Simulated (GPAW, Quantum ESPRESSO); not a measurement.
# S K-edge XANES of Na2S (Fm-3m), part 2 of 4

Do two independent programs agree on the S K edge of Na2S (Fm-3m)? The same cell and functional are run with XSpectra and with GPAW.

Quantum ESPRESSO 7.5 and GPAW 26.7.0; core-hole supercells, plane-wave PAW LDA.

So far. Step 2 (The field without a hole (Quantum ESPRESSO)): The mesh shows a gap of 2.23 eV, so the hole is first treated in a charged cell, without the excited electron. Step 3 (Spectrum without a core hole, S atom 1 (Quantum …): Main maxima below 24 eV (height): 2.6 eV (0.92), 5.0 eV (1.89), 9.6 eV (0.97), 11.7 eV (2.04), 14.8 eV (1.56), 18.3 eV (1.31) and 19.7 eV (1.17). A K edge sees empty p states on the absorber.

The database entry behind the starting cell differs from later determinations by our own check (about 0.15 % long), so it need not match the best structure at ambient conditions.

### Step 6. The atom with a core hole (Quantum ESPRESSO)

Level of this step: all-electron atom with a core hole and its PAW potential, LDA, scalar-relativistic (Quantum ESPRESSO).

The final state has one core electron fewer, so a PAW data set is made for an atom with that hole.

The input, S.lda-nl-kjpaw-1sch.ld1.in:

```
&input
   title='S', zed=16., rel=1, iswitch=3, dft='PZ',
   config='1s1 2s2 2p6 3s2 3p5 3d-1'
/
&inputp
   file_pseudopw='S.lda-nl-kjpaw-1sch.UPF', author='',
   lpaw=.true.,
   pseudotype=3,
   lloc=2,
   which_augfun='PSQ',
   rmatch_augfun_nc=.true.,
   nlcc=.true.,
   new_core_ps=.true.,
   rcore=1.5,
   tm=.true.,
   zval=7,
   lgipaw_reconstruction=.true., use_paw_as_gipaw=.true.
/
5
3S  1  0  2.00  0.00  1.50  1.70  0.0
3S  1  0  0.00  6.00  1.50  1.70  0.0
3P  2  1  5.00  0.00  1.50  1.70  0.0
3P  2  1  0.00  3.00  1.50  1.70  0.0
3D  3  2  0.00  1.50  1.60  1.60  0.0
```

Started as:

```bash
$ ld1.x < S.lda-nl-kjpaw-1sch.ld1.in > S.lda-nl-kjpaw-1sch.ld1.out
```

What it wrote:

```text
     [... banner and references ...]
PAW data will be used for GIPAW calculation
     --------------------------- All-electron run ----------------------------

     S
     scalar relativistic calculation

     atomic number is 16.00
     dft =PZ   lsd =0 sic =0 latt =0  beta=0.20 tr2=1.0E-14
     Exchange-correlation= PZ
                           (   1   1   0   0   0   0   0)
     mesh =1151 r(mesh) =  99.72449 a.u. xmin = -7.00 dx = 0.01250
     1 Ry =  13.60569312 eV, c = 137.03599908

     n l     nl                  e(Ry)          e(Ha)          e(eV)
     1 0     1S 1( 1.00)      -188.2481       -94.1240     -2561.2453
     2 0     2S 1( 2.00)       -17.7543        -8.8771      -241.5591
     2 1     2P 1( 6.00)       -14.1126        -7.0563      -192.0117
[...]
final scf error:  5.9E-15 reached in  31 iterations

     Etot =    -614.015646 Ry,    -307.007823 Ha,   -8354.108453 eV

     Ekin =     615.127413 Ry,     307.563707 Ha,    8369.234816 eV
     Encl =   -1500.848416 Ry,    -750.424208 Ha,  -20420.082973 eV
     Eh   =     312.508739 Ry,     156.254369 Ha,    4251.897998 eV
     Exc  =     -40.803382 Ry,     -20.401691 Ha,    -555.158293 eV

     normalization and overlap integrals

     s(1S/1S) =  1.000000  <r> =   0.0954  <r2> =    0.0122  r(max) =   0.0625
     s(1S/2S) = -0.001135
     s(1S/3S) = -0.000363
     s(2S/2S) =  1.000000  <r> =   0.4577  <r2> =    0.2488  r(max) =   0.3734
     s(2S/3S) = -0.000195
     s(2P/2P) =  1.000000  <r> =   0.4094  <r2> =    0.2087  r(max) =   0.3019
     s(2P/3P) = -0.000144
     s(3S/3S) =  1.000000  <r> =   1.5705  <r2> =    2.8774  r(max) =   1.3033
     s(3P/3P) =  1.000000  <r> =   1.8394  <r2> =    4.0846  r(max) =   1.4225

[...]
final scf error:  5.9E-15 reached in  31 iterations

     Etot =    -614.015646 Ry,    -307.007823 Ha,   -8354.108453 eV

     Ekin =     615.127413 Ry,     307.563707 Ha,    8369.234816 eV
     Encl =   -1500.848416 Ry,    -750.424208 Ha,  -20420.082973 eV
     Eh   =     312.508739 Ry,     156.254369 Ha,    4251.897998 eV
     Exc  =     -40.803382 Ry,     -20.401691 Ha,    -555.158293 eV

     normalization and overlap integrals

     s(1S/1S) =  1.000000  <r> =   0.0954  <r2> =    0.0122  r(max) =   0.0625
     s(1S/2S) = -0.001135
     s(1S/3S) = -0.000363
     s(2S/2S) =  1.000000  <r> =   0.4577  <r2> =    0.2488  r(max) =   0.3734
     s(2S/3S) = -0.000195
     s(2P/2P) =  1.000000  <r> =   0.4094  <r2> =    0.2087  r(max) =   0.3019
     s(2P/3P) = -0.000144
     s(3S/3S) =  1.000000  <r> =   1.5705  <r2> =    2.8774  r(max) =   1.3033
     s(3P/3P) =  1.000000  <r> =   1.8394  <r2> =    4.0846  r(max) =   1.4225

     ------------------------ End of All-electron run ------------------------

     ---------------------- Testing the pseudopotential ----------------------

     S
     scalar relativistic calculation

     atomic number is 16.00   valence charge is  7.00
     dft = SLA  PZ   NOGX NOGC   lsd =0 sic =0 latt =0  beta=0.20 tr2=1.0E-14
     mesh =1151 r(mesh) =  99.72449 xmin = -7.00 dx = 0.01250

     n l     nl             e AE (Ry)        e PS (Ry)    De AE-PS (Ry)
     1 0     3S   1( 2.00)       -1.45077       -1.45078        0.00000
     2 1     3P   1( 5.00)       -0.64806       -0.64807        0.00000

     eps = 1.5E-17  iter =  4

     Etot =    -614.015646 Ry,    -307.007823 Ha,   -8354.108453 eV
     Etotps =   -63.747696 Ry,     -31.873848 Ha,    -867.331583 eV

     Ekin =      38.094790 Ry,      19.047395 Ha,     518.306018 eV
     Encl =     -86.334792 Ry,     -43.167396 Ha,   -1174.644681 eV
     Ehrt =      25.295685 Ry,      12.647842 Ha,     344.165322 eV
     Ecxc =     -40.803378 Ry,     -20.401689 Ha,    -555.158243 eV
     (Ecc =      -0.176558 Ry,      -0.088279 Ha,      -2.402190 eV)

     ---------------------- End of pseudopotential test ----------------------
```

Run time: 0.73 s. Hardware: 1 MPI rank of Arm Neoverse V1, shared host; peak memory 0.12 GiB.

Removing the core electron and adding it to the valence shell costs the free atom 2471.4 eV.

### Step 7. Supercell with FCH, S atom 1 (Quantum ESPRESSO)

The holes are 6.5 Å apart. The excited electron is left out and a uniform background balances the charge.

The input, scf.in:

```
&control
   calculation='scf', prefix='x', pseudo_dir='../pp', outdir='tmp', tprnfor=.true.
/
&system
   ibrav=0, nat=12, ntyp=3, nbnd=52
   ecutwfc=62, ecutrho=360
   occupations='fixed'
   tot_charge=1
/
&electrons
   conv_thr=1.2e-07, electron_maxstep=120
   mixing_beta=0.5
/
ATOMIC_SPECIES
S0 1.0 S.lda-nl-kjpaw-1sch.UPF
S 1.0 S.lda-nl-kjpaw.UPF
Na 1.0 Na.lda-spnl-kjpaw.UPF
CELL_PARAMETERS angstrom
  0.00000000 0.00000000 6.54700000
  6.54700000 0.00000000 0.00000000
  0.00000000 6.54700000 0.00000000
ATOMIC_POSITIONS crystal
S0   0.00000000 0.00000000 0.00000000
S    0.00000000 0.50000000 0.50000000
S    0.50000000 0.50000000 0.00000000
S    0.50000000 0.00000000 0.50000000
Na   0.75000000 0.75000000 0.75000000
Na   0.75000000 0.25000000 0.25000000
Na   0.25000000 0.25000000 0.75000000
Na   0.25000000 0.75000000 0.25000000
Na   0.25000000 0.25000000 0.25000000
Na   0.25000000 0.75000000 0.75000000
Na   0.75000000 0.75000000 0.25000000
Na   0.75000000 0.25000000 0.75000000
K_POINTS automatic
3 3 3 0 0 0
```

Started as:

```bash
$ OMP_NUM_THREADS=1 mpirun --oversubscribe --bind-to none -np 4 pw.x -nk 4 -in scf.in > scf.out
```

What it wrote:

```text
     [... banner and references ...]
[banner, memory and clock lines left out]
using ibrav=0 with symmetry is DISCOURAGED, use correct ibrav instead

     G-vector sticks info

     bravais-lattice index     =            0
     lattice parameter (alat)  =      12.3720  a.u.
     unit-cell volume          =    1893.7543 (a.u.)^3
     number of atoms/cell      =           12
     number of atomic types    =            3
     number of electrons       =        96.00
     number of Kohn-Sham states=           52
     kinetic-energy cutoff     =      62.0000  Ry
     charge density cutoff     =     360.0000  Ry
     scf convergence threshold =      1.2E-07
     mixing beta               =       0.5000
     number of iterations used =            8  plain     mixing
     Exchange-correlation= SLA  PZ   NOGX NOGC
                           (   1   1   0   0   0   0   0)

     celldm(1)=  12.372037  celldm(2)=   0.000000  celldm(3)=   0.000000
     celldm(4)=   0.000000  celldm(5)=   0.000000  celldm(6)=   0.000000

     crystal axes: (cart. coord. in units of alat)
               a(1) = (   0.000000   0.000000   1.000000 )
               a(2) = (   1.000000   0.000000   0.000000 )
               a(3) = (   0.000000   1.000000   0.000000 )

     reciprocal axes: (cart. coord. in units 2 pi/alat)
               b(1) = (  0.000000  0.000000  1.000000 )
               b(2) = (  1.000000  0.000000  0.000000 )
               b(3) = (  0.000000  1.000000  0.000000 )

     ../pp/S.lda-nl-kjpaw-1sch.UPF
     Pseudo is Projector augmented-wave + core cor, Zval =  7.0
     Shape of augmentation charge: PSQ
     Using radial grid of 1151 points,  4 beta functions with:
                l(1) =   0
[...]
estimated scf accuracy    <       0.00000045 Ry

     iteration #  8     ecut=    62.00 Ry     beta= 0.50
     Davidson diagonalization with overlap
     ethr =  4.66E-10,  avg # of iterations =  2.0

     End of self-consistent calculation

          k = 0.0000 0.0000 0.0000 ( 15515 PWs)   bands (ev):

   -48.0317 -48.0273 -48.0273 -48.0273 -48.0232 -48.0232 -48.0232 -48.0189
   -20.6129 -20.5853 -20.5853 -20.5853 -20.5692 -20.5692 -20.5621 -20.5621
   -20.5621 -20.5545 -20.5545 -20.5545 -20.5129 -20.5005 -20.5005 -20.5005
   -20.4969 -20.4969 -20.4969 -20.4807 -20.4807 -20.4807 -20.4741 -20.4741
   -12.4503  -8.1005  -7.8580  -7.8580  -2.0857  -2.0857  -2.0857   0.7241
     0.7241   0.7241   1.4086   1.4086   1.4086   1.8069   1.8069   1.8069
     3.7021   5.2820   5.2820   5.6999

     [... bands of 3 further k-points ...]

     highest occupied, lowest unoccupied level (ev):     1.8193    3.7021

!    total energy              =   -1118.65852242 Ry
     total all-electron energy =     -5590.732373 Ry
     estimated scf accuracy    <       0.00000002 Ry

     The total energy is the sum of the following terms:
     one-electron contribution =    -652.47092247 Ry
     hartree contribution      =     360.92412574 Ry
     xc contribution           =    -135.66192785 Ry
     ewald contribution        =    -413.59039851 Ry
     one-center paw contrib.   =    -277.85939933 Ry

     convergence has been achieved in   8 iterations

     Forces acting on atoms (cartesian axes, Ry/au):

     atom    1 type  1   force =     0.00000000    0.00000000    0.00000000
     atom    2 type  2   force =     0.00000000    0.00000000    0.00000000
     atom    3 type  2   force =     0.00000000    0.00000000    0.00000000
[...]
atom   11 type  3   force =    -0.01017162    0.01017162   -0.01017162
     atom   12 type  3   force =     0.01017162   -0.01017162   -0.01017162

     Total force =     0.049831     Total SCF correction =     0.000012

     XML data file, charge density, pseudopotentials, collected wavefunctions
```

The job ended after 16 s (4 MPI ranks; peak memory 0.25 GiB).

Energy with the hole: -76065.789 eV, cores included.

### Step 8. Spectrum with FCH, S atom 1 (Quantum ESPRESSO)

The Lanczos recursion gives the spectrum without computing empty bands; each polarisation needs a run of its own on the full k mesh. xe0 is set between filled and empty states, and states below it are cut. The file of filecore holds the core orbital, taken from the hole-free data set.

The input, xspectra.in:

```
&input_xspectra
   calculation='xanes_dipole', edge='K'
   prefix='x', outdir='tmp', xiabs=1, xe0=2.7607
   xonly_plot=.false., x_save_file='xanes.sav'
   xniter=3000, xcheck_conv=20, xerror=0.005
   xcoordcrys=.false., xepsilon(1)=1, xepsilon(2)=0, xepsilon(3)=0
/
&plot
   xnepoint=413, xemin=-10, xemax=45, terminator=.true., cut_occ_states=.true.
   xgamma=0.4
/
&pseudos
   filecore='../S.wfc'
/
&cut_occ
   cut_desmooth=0.1, cut_stepl=0.05, cut_stepu=0.05, cut_ierror=1e-5
/
4 4 4 0 0 0
```

Started as:

```bash
$ OMP_NUM_THREADS=1 mpirun --oversubscribe --bind-to none -np 4 xspectra.x -nk 4 -in xspectra.in > xspectra.out
```

What it wrote:

```text
     [... banner and references ...]
Reading input_file

     calculation: xanes_dipole

     xepsilon  [cartesian coordinates]:   1.000000   0.000000   0.000000

     xonly_plot: FALSE
        => complete calculation: Lanczos + spectrum plot

     filecore (core-wavefunction file): ../S.wfc

     main plot parameters:
        cut_occ_states: TRUE
        gamma_mode:  constant
        -> using xgamma [eV]:  0.40
        xemin [eV]: -10.00
        xemax [eV]:  45.00
        xnepoint:  413
        xe0 [eV]:   2.760700 (energy zero read in input file)

     WARNING: variable ef_r is obsolete

                      Reading SCF save directory: x.save

     tmp/x.save/

     Exchange-correlation= PZ
                           (   1   1   0   0   0   0   0)

     G-vector sticks info

                           Getting the Fermi energy

     From SCF save directory:
        ehomo [eV]:    1.8193 (highest occupied level)
        elumo [eV]:    3.7021 (lowest occupied level)
        ef    [eV]:    1.8193

     -> ef (in eV) will be written in x_save_file

                           Energy zero of the spectrum

     -> ef will NOT be used as energy zero of the spectrum
       (because xe0 read in input file)

     G-vector sticks info

     bravais-lattice index     =            0
     lattice parameter (alat)  =      12.3720  a.u.
     unit-cell volume          =    1893.7543 (a.u.)^3
     number of atoms/cell      =           12
     number of atomic types    =            3
     number of electrons       =        96.00
     number of Kohn-Sham states=           52
     kinetic-energy cutoff     =      62.0000  Ry
     charge density cutoff     =     360.0000  Ry
     Exchange-correlation= PZ
                           (   1   1   0   0   0   0   0)

     celldm(1)=  12.372037  celldm(2)=   0.000000  celldm(3)=   0.000000
     celldm(4)=   0.000000  celldm(5)=   0.000000  celldm(6)=   0.000000

     crystal axes: (cart. coord. in units of alat)
               a(1) = (   0.000000   0.000000   1.000000 )
               a(2) = (   1.000000   0.000000   0.000000 )
               a(3) = (   0.000000   1.000000   0.000000 )

     reciprocal axes: (cart. coord. in units 2 pi/alat)
               b(1) = (  0.000000  0.000000  1.000000 )
               b(2) = (  1.000000  0.000000  0.000000 )
               b(3) = (  0.000000  1.000000  0.000000 )

     ../pp/S.lda-nl-kjpaw-1sch.UPF
     Pseudo is Projector augmented-wave + core cor, Zval =  7.0
     Shape of augmentation charge: PSQ
     Using radial grid of 1151 points,  4 beta functions with:
                l(1) =   0
                l(2) =   0
                l(3) =   1
                l(4) =   1
     Q(r) pseudized with 0 coefficients

     ../pp/S.lda-nl-kjpaw.UPF
     Pseudo is Projector augmented-wave + core cor, Zval =  6.0
     Shape of augmentation charge: PSQ
     Using radial grid of 1151 points,  4 beta functions with:
                l(1) =   0
                l(2) =   0
                l(3) =   1
                l(4) =   1
     Q(r) pseudized with 0 coefficients

     PseudoPot. #3 for Na:     Pseudo is Projector augmented-wave + core cor, Zval =  9.0

     atomic species   valence    mass     pseudopotential
     S0                7.00     1.00000     S ( 1.00)
     S                 6.00     1.00000     S ( 1.00)
     Na                9.00     1.00000     Na( 1.00)

     48 Sym. Ops., with inversion, found

   Cartesian axes

     site n.     atom                  positions (alat units)
         1        S0     tau(   1) = (   0.0000000   0.0000000   0.0000000  )
         2        S      tau(   2) = (   0.5000000   0.5000000   0.0000000  )
         3        S      tau(   3) = (   0.5000000   0.0000000   0.5000000  )
         4        S      tau(   4) = (   0.0000000   0.5000000   0.5000000  )
         5        Na     tau(   5) = (   0.7500000   0.7500000   0.7500000  )
         6        Na     tau(   6) = (   0.2500000   0.2500000   0.7500000  )
         7        Na     tau(   7) = (   0.2500000   0.7500000   0.2500000  )
[...]
k(    3) = (   0.0000000   0.5000000   0.0000000), wk =   0.0312500
        k(    4) = (   0.0000000   0.7500000   0.0000000), wk =   0.0312500
        k(    5) = (   0.2500000   0.0000000   0.0000000), wk =   0.0312500
[...]
k(   62) = (   0.7500000   0.2500000   0.7500000), wk =   0.0312500
        k(   63) = (   0.7500000   0.5000000   0.7500000), wk =   0.0312500
        k(   64) = (   0.7500000   0.7500000   0.7500000), wk =   0.0312500

     Dense  grid:   218527 G-vectors     FFT dimensions: (  75,  75,  75)

     Smooth grid:   124487 G-vectors     FFT dimensions: (  64,  64,  64)

     The potential is recalculated from file :
     tmp/x.save/charge-density

     Starting wfcs are   56 atomic wfcs
     Checking if some PAW data can be deallocated...

               Reading core wavefunction file for the absorbing atom

     ../S.wfc successfully read

                              Attributing the PAW radii
                     for the absorbing atom [units: Bohr radius]

        PAW proj 1: r_paw(l= 0)= 2.55  (1.5*r_cut)
        PAW proj 2: r_paw(l= 0)= 2.55  (1.5*r_cut)
        PAW proj 3: r_paw(l= 1)= 2.55  (1.5*r_cut)
        PAW proj 4: r_paw(l= 1)= 2.55  (1.5*r_cut)

        NB: The calculation will not necessary use all these r_paw values.
            - For a edge in the electric-dipole approximation,
              only the r_paw(l=1) values are used.
            - For a K edge in the electric-quadrupole approximation,
              only the r_paw(l=2) values are used.

            - For a L2 or L3 edge in the electric-quadrupole approximation,

              all projectors (s, p and d) are used.

                          Starting XANES calculation
                     in the electric dipole approximation

     Method of calculation based on the Lanczos recursion algorithm
        - STEP 1: Construction of a kpoint-dependent Lanczos basis,
          in which the Hamiltonian is tridiagonal (each 'iter'
          corresponds to the calculation of one more Lanczos vector)
        - STEP 2: Calculation of the cross-section as a continued fraction
          averaged over the k-points.

     ... Begin STEP 1 ...

        Radial transition matrix element(s) used in the calculation of the
        initial vector of the Lanczos basis (|tilde{phi}_abs> normalized)
        | For PAW proj. (l=1) #1: radial matrix element =   0.020214495
        | For PAW proj. (l=1) #2: radial matrix element =   0.028470800

NB: the    16 k-point are not all listed below because npool=  4
        |-------------------------------------------------------------
        ! k-point #     1:  ( 0.0000,  0.0000,  0.0000),  0.0312,   1
        |-------------------------------------------------------------
 okvan= T
        |   Norm of the initial Lanczos vector: 0.19150687E-01
        |   Estimated error at iter     20:   1.00472822
        |   Estimated error at iter     40:   1.05864961
        |   Estimated error at iter     60:   1.02568160
        |   Estimated error at iter     80:   0.57524484
        |   Estimated error at iter    100:   0.47391187
[...]
!   => CONVERGED at iter    260 with error=  0.00211557
        |-------------------------------------------------------------
        ! k-point #     2:  ( 0.0000,  0.2500,  0.0000),  0.0312,   1
        |-------------------------------------------------------------
 okvan= T
        |   Norm of the initial Lanczos vector: 0.19152559E-01
[...]
!   => CONVERGED at iter    740 with error=  0.00149587
        |-------------------------------------------------------------
     [... 13 further k-points ...]
        ! k-point #    16:  ( 0.7500,  0.7500,  0.0000),  0.0312,   1
        |-------------------------------------------------------------
 okvan= T
        |   Norm of the initial Lanczos vector: 0.19152850E-01
[...]
|   Estimated error at iter   1180:   0.00511934
        |   Estimated error at iter   1200:   0.00840921
        |   Estimated error at iter   1220:   0.00762383
        !   => CONVERGED at iter   1240 with error=  0.00432645

     Results of STEP 1 successfully written in x_save_file
     x_save_file name:
     ->  xanes.sav
     x_save_file version:  2

     ... End STEP 1 ...

     ... Begin STEP 2 ...

     The spectrum is calculated using the following parameters:
        xe0 [eV]:    2.7607
        the occupied states are elimintate from the spectrum
        xemin [eV]: -10.00
        xemax [eV]:  45.00
        xnepoint:  413
        constant broadening parameter [eV]:    0.400
        Core level energy [eV]:  -2472.
         (from electron binding energy of neutral atoms in X-ray data booklet)

     Cross-section successfully written in xanes.dat

     ... End STEP 2 ...

                                END JOB XSpectra
```

The job ended after 2.9 min (4 MPI ranks; peak memory 0.19 GiB; 12 min of CPU time).

The S K spectrum, S atom 1, full core hole (charged cell) (energy from the lowest empty level; intensity scaled to a mean of 1 over the first 20 eV; the points at xe0, where the cut of filled states can leave a spike, are interpolated):

| E (eV) | intensity |
| --- | --- |
| -2.0 | 0.04 |
| -1.4 | 0.05 |
| -0.8 | 0.06 |
| -0.2 | 0.09 |
| 0.4 | 0.15 |
| 1.0 | 0.28 |
| 1.6 | 0.52 |
| 2.2 | 0.84 |
| 2.8 | 0.90 |
| 3.4 | 1.16 |
| 4.0 | 1.65 |
| 4.6 | 1.90 |
| 5.2 | 1.60 |
| 5.8 | 0.89 |
| 6.4 | 0.59 |
| 7.0 | 0.64 |
| 7.6 | 0.60 |
| 8.2 | 0.74 |
| 8.8 | 0.80 |
| 9.4 | 1.00 |
| 10.0 | 1.68 |
| 10.6 | 1.60 |
| 11.2 | 1.46 |
| 11.8 | 1.08 |
| 12.4 | 1.00 |
| 13.0 | 1.00 |
| 13.6 | 0.88 |
| 14.2 | 1.09 |
| 14.8 | 1.57 |
| 15.4 | 1.24 |
| 16.0 | 0.75 |
| 16.6 | 0.91 |
| 17.2 | 1.03 |
| 17.8 | 0.91 |
| 18.4 | 0.72 |
| 19.0 | 0.95 |
| 19.6 | 1.23 |
| 20.2 | 0.83 |
| 20.8 | 0.80 |
| 21.4 | 0.69 |
| 22.0 | 0.71 |
| 22.6 | 0.64 |
| 23.2 | 0.59 |
| 23.8 | 0.47 |
| 24.4 | 0.44 |
| 25.0 | 0.42 |
| 25.6 | 0.37 |
| 26.2 | 0.42 |
| 26.8 | 0.55 |
| 27.4 | 1.14 |
| 28.0 | 1.05 |
| 28.6 | 0.83 |
| 29.2 | 0.88 |
| 29.8 | 1.21 |
| 30.4 | 1.36 |
| 31.0 | 1.24 |
| 31.6 | 0.97 |

Main maxima below 24 eV (height): 4.7 eV (1.91), 10.2 eV (1.80), 12.7 eV (1.04), 14.8 eV (1.57), 17.4 eV (1.04) and 19.5 eV (1.25). 

The hole costs E(hole) − E(ground) = 2469.74 eV, and the lowest empty level of the hole cell lies at 3.70 eV, which puts the zero at 2473.44 eV. One term is added: -16.82 eV, since the hole is spin-paired here and a spin-polarised one costs that much less in the free atom (computed apart). The photon energy is then 2456.62 eV. The functional and the charged cell's background leave an error in such absolute values: in the free atom LDA prices this hole 9.1 eV below PBE (computed apart), and PBE is itself good to a few eV.

(Part 2 of 4 ends here.)

[Banner, clock and machine lines of the logs are left out without a mark of their own.]

[Logs are printed without paths, hosts, clocks, repeated set-up lines and the standing remarks that a program may print on its own settings, such as how far it seeks lower states.]

[Hosts, paths, dates, database ids (printed as entryN), source tags and the programs' standing remarks are cut or masked in the printed files.]

[Lists of maxima count a maximum above −3 eV only where it reaches 4 % of the highest in the window and stands out from its surroundings by 2 % of it (1.5 % where it reaches 55 %); shoulders and weaker maxima are passed over, and of the rest the first, up to two pre-edge ones and the few strongest are named.]
